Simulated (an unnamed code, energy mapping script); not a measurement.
# VCl2O monolayer: J from the energies of magnetic orders (strain along x +3 %), part 3 of 3

Wanted: the magnetic order of VCl2O monolayer, its couplings and an estimate of its ordering temperature, by PBE+U (4.16 eV).

PBE with U = 4.16 eV on V d, ortho-atomic projectors; plane waves, U on orthogonalised atomic orbitals unless named otherwise, collinear spin, no spin–orbit coupling.

So far. Step 9 (Run 7 (parallel; cell D, 12 atoms)): The run ends ferromagnetic. For each magnetic atom its energy differs from the parallel run of the first cell by -0.43 meV, an error that one common reference would have brought in. Step 10 (Order 8: uncompensated ++−, cell D of 12 atoms): The run ends ferrimagnetic, 8.22 meV a magnetic atom above the parallel order of its cell.

**11. Order 9: parallel, cell E of 12 atoms**

A new cell needs its own zero of energy.

This run holds the same structure in another cell (a 5.206 → 11.555 Å, b 10.509 → 3.503 Å, γ 47.7 → 90.0°).

The input, input.yaml:

```yaml
crystal:
  lattice:
    - [11.5552713, 0.0, 0.0]
    - [0.0, 3.50306, 0.0]
    - [0.0, 0.0, 18.309677]
  atoms:
    - { symbol: V, position: [0.020667667, 0.0, 0.5], spin: 2.0 }
    - { symbol: V, position: [0.354001, 0.0, 0.5], spin: 2.0 }
    - { symbol: V, position: [0.687334333, 0.0, 0.5], spin: 2.0 }
    - { symbol: Cl, position: [0.001515667, 0.5, 0.409619] }
    - { symbol: Cl, position: [0.334849, 0.5, 0.409619] }
    - { symbol: Cl, position: [0.668182333, 0.5, 0.409619] }
    - { symbol: Cl, position: [0.001515667, 0.5, 0.590381] }
    - { symbol: Cl, position: [0.334849, 0.5, 0.590381] }
    - { symbol: Cl, position: [0.668182333, 0.5, 0.590381] }
    - { symbol: O, position: [0.171196, 0.0, 0.5] }
    - { symbol: O, position: [0.504529333, 0.0, 0.5] }
    - { symbol: O, position: [0.837862667, 0.0, 0.5] }
magnetization:
  spin_polarized: true
kpoints:
  mp_grid: { grid: [3, 7, 1] }
hamiltonian:
  xc: pbe
  hubbard:
    sites:
      - { species: V, l: d, u_eff: 4.16 }
      - { site: 0, l: d, u_eff: 4.16, starting_ns: [{ spin: up, occupation_matrix: v1_major }, { spin: down, occupation_matrix: v1_minor }] }
      - { site: 1, l: d, u_eff: 4.16, starting_ns: [{ spin: up, occupation_matrix: v1_major }, { spin: down, occupation_matrix: v1_minor }] }
      - { site: 2, l: d, u_eff: 4.16, starting_ns: [{ spin: up, occupation_matrix: v1_major }, { spin: down, occupation_matrix: v1_minor }] }
    projectors: ortho-atomic
    occupation_matrices:
      v1_major:
        matrix:
          - [0.843, 0.0, 0.0, 0.268, 0.0]
          - [0.0, 0.331, 0.0, 0.0, 0.0]
          - [0.0, 0.0, 0.299, 0.0, 0.0]
          - [0.268, 0.0, 0.0, 0.517, 0.0]
          - [0.0, 0.0, 0.0, 0.0, 0.348]
      v1_minor:
        matrix:
          - [0.102, 0.0, 0.0, -0.103, 0.0]
          - [0.0, 0.168, 0.0, 0.0, 0.0]
          - [0.0, 0.0, 0.243, 0.0, 0.0]
          - [-0.103, 0.0, 0.0, 0.238, 0.0]
          - [0.0, 0.0, 0.0, 0.0, 0.171]
scf:
  occupations: { method: fermi_dirac, width: 0.03 }
output:
  eigenvalues: true
```

Started as:

```console
$ dft run input.yaml --threads 4 --pin off --max-ram 8192MiB --backend cpu --events-out ev --progress --plain --runs-dir out
```

Numbers of over 12 decimals in the logs are rounded to 6 here.

What it wrote:

```text
[...]
Crystal: 12 atoms, lattice volume = 741.154 Å³
Basis set: ecut = 420 eV, 14485 PW (Γ)
Bands: 65, of which v1, the nominal top of the filled ones, is band 50 counted from 1 (49 counted from 0)
Symmetry: 12 space group operations
[...]
k-points: 8 of 21 (time reversal used)
[...]
Starting moments: Σ|m| = 6 μB on 3 of 12 sites
[...]
k-point 1 ↑: bands = [... 46 lower, -4.7914, -4.6329, -4.4954, -4.3676, -4.3676, -2.5584, -2.2989, -1.5148, ... 11 higher]
  k-point 2 ↑: bands = [... 46 lower, -4.6443, -4.5478, -4.5462, -4.5419, -4.5419, -2.4312, -2.4100, -1.5658, ... 11 higher]
  k-point 7 ↓: bands = [... 46 lower, -4.4867, -4.4568, -1.0792, -0.8724, -0.6966, -0.6383, -0.2495, -0.0818, ... 11 higher]
Occupation matrices written to <dir>
[key lines of the parts left out:]
SCF converged after 17 iterations
Magnetization: 3.0000 μB (51.0000 up, 48.0000 down)
Free energy (F): -16917.791360 eV
Fermi energy:    -3.425908 eV
```

Elapsed: 25 s, on 4 threads of Arm Neoverse V2, shared host; peak memory 1.6 GiB; 94 s of CPU time.

The run ends ferromagnetic. For each magnetic atom its energy differs from the parallel run of the first cell by -0.34 meV, an error that one common reference would have brought in.

**12. Run 10 (uncompensated ++−; cell E, 12 atoms)**

This order reverses 0 of the 2 neighbours at 3.50 Å, 1.33 of the 2 neighbours at 3.85 Å and 2.67 of the 4 neighbours at 5.21 Å, counted for an average magnetic atom.

Changes to input.yaml since step 11:

```diff
@@ -8,3 +8,3 @@
     - { symbol: V, position: [0.354001, 0.0, 0.5], spin: 2.0 }
-    - { symbol: V, position: [0.687334333, 0.0, 0.5], spin: 2.0 }
+    - { symbol: V, position: [0.687334333, 0.0, 0.5], spin: -2.0 }
     - { symbol: Cl, position: [0.001515667, 0.5, 0.409619] }
@@ -29,3 +29,3 @@
       - { site: 1, l: d, u_eff: 4.16, starting_ns: [{ spin: up, occupation_matrix: v1_major }, { spin: down, occupation_matrix: v1_minor }] }
-      - { site: 2, l: d, u_eff: 4.16, starting_ns: [{ spin: up, occupation_matrix: v1_major }, { spin: down, occupation_matrix: v1_minor }] }
+      - { site: 2, l: d, u_eff: 4.16, starting_ns: [{ spin: up, occupation_matrix: v1_minor }, { spin: down, occupation_matrix: v1_major }] }
     projectors: ortho-atomic
```

What it wrote:

```text
[...]
Crystal: 12 atoms, lattice volume = 741.154 Å³
Basis set: ecut = 420 eV, 14485 PW (Γ)
Bands: 65, of which v1, the nominal top of the filled ones, is band 50 counted from 1 (49 counted from 0)
Symmetry: 4 space group operations
[...]
k-points: 8 of 21 (time reversal used)
[...]
Starting moments: Σ|m| = 6 μB on 3 of 12 sites
[...]
k-point 1 ↑: bands = [... 46 lower, -4.7105, -4.5373, -4.4143, -4.3776, -2.3105, -2.1016, -1.5003, -1.4920, ... 11 higher]
  k-point 2 ↑: bands = [... 46 lower, -4.6549, -4.5863, -4.5770, -4.5370, -2.2103, -2.2003, -1.5496, -1.4683, ... 11 higher]
  k-point 7 ↓: bands = [... 46 lower, -4.6081, -4.4587, -4.3514, -1.9820, -1.8800, -0.8972, -0.7982, -0.7351, ... 11 higher]
Occupation matrices written to <dir>
[key lines of the parts left out:]
SCF converged after 22 iterations
Magnetization: 1.0000 μB (50.0000 up, 49.0000 down)
Free energy (F): -16917.772095 eV
Fermi energy:    -3.310609 eV
```

The job ended after 30 s (4 threads; peak memory 1.7 GiB).

The run ends ferrimagnetic, 6.42 meV a magnetic atom above the parallel order of its cell.

**13. The fit**

Each energy difference is a sum of couplings weighted by the pairs that the order reverses. A few near shells are fitted to the differences by least squares. Energies are those extrapolated to zero occupation width, not the free energies F.

The orders that converged (zero: parallel moments in the same cell):

```tsv
order	atoms	energy (meV a magnetic atom)	moments (μB)	moments kept as typed	opposed neighbours at 3.50, 3.85, 5.21 Å
parallel in cell A	8	0.00	0.94	yes	0, 0, 0
compensated +− in cell A	8	7.03	0.91	yes	2, 0, 4
parallel in cell B	8	0.00	0.94	yes	0, 0, 0
compensated +− in cell B	8	9.20	0.91	yes	0, 2, 4
parallel in cell C	8	0.00	0.94	yes	0, 0, 0
compensated +− in cell C	8	11.52	0.89	yes	2, 2, 0
parallel in cell D	12	0.00	0.94	yes	0, 0, 0
uncompensated ++− in cell D	12	8.22	0.89 to 0.91	yes	1.33, 1.33, 1.33
parallel in cell E	12	0.00	0.94	yes	0, 0, 0
uncompensated ++− in cell E	12	6.42	0.91 to 0.92	yes	0, 1.33, 2.67
```

The Heisenberg fit (each pair counts twice, positive J is ferromagnetic):

```tsv
pair	distance (Å)	neighbours	J (meV)
V–V	3.50	2	1.15
V–V	3.85	2	1.73
V–V	5.21	4	0.303
V–V	7.01	2	-0.0993
```

These orders cannot tell some unfitted shells from fitted ones: the value at 3.85 Å holds J(3.85) + 2 J(8.00) and the value at 7.01 Å holds J(7.01) − J(8.00); other unfitted shells add to the values wholly or in part.

Adding the shell at 7.70 Å gives 1.2, 1.7, 0.29, -0.20 and 0.11 meV, an exact solve that tests nothing.

**14. Beside the first set of runs**

The first set of orders, under PBE+U (4.16 eV), strain along x +0 %, took 15 min of CPU time summed over its finished orders (seed run apart), these 17 min.

```tsv
quantity	this set	first set
J at 3.50 Å, meV	1.15	0.776
J at 3.85 Å (3.74 Å in the first set), meV	1.73	1.18
J at 5.21 Å (5.12 Å in the first set), meV	0.303	0.223
J at 7.01 Å, meV	-0.0993	-0.105
```

The coupling that led in the first set goes from 1.18 to 1.73 meV.

**15. Results**

| Item | Value |
| --- | --- |
| lowest order tried | parallel |
| largest fitted value (a combination of shells), V–V at 3.85 Å | 1.73 meV |

In words: Of the orders tried, VCl2O monolayer (strain along x +3 %) prefers parallel moments under PBE+U (4.16 eV). The largest fitted value is 1.7 meV, at 3.85 Å. It is a combination of shells that these orders cannot split, so neither its size nor its sign can be laid on that pair alone. The orders also reverse pairs at 7.70 and 8.00 Å, which are not fitted, so the fitted values hold their part too. With 5 differences for 4 couplings the fit misses by 0.20 meV at most, a small part of the spread. In the fitted orders moments change by up to 5.7 % against the parallel run of the same cell, so the mapping is rough.

[Logs and program files are shortened in this print: banners, set-up blocks, solver, clock and traceback lines can be left out without a mark of their own.]

[Logs are printed without paths, hosts, clocks, repeated set-up lines and the standing remarks that a program may print on its own settings, such as how far it seeks lower states.]

[Hosts, paths, dates, database ids (printed as entryN), source tags and the programs' standing remarks are cut or masked in the printed files.]

[Where a cell is said to come from a database of computed structures, the database is the Materials Project.]
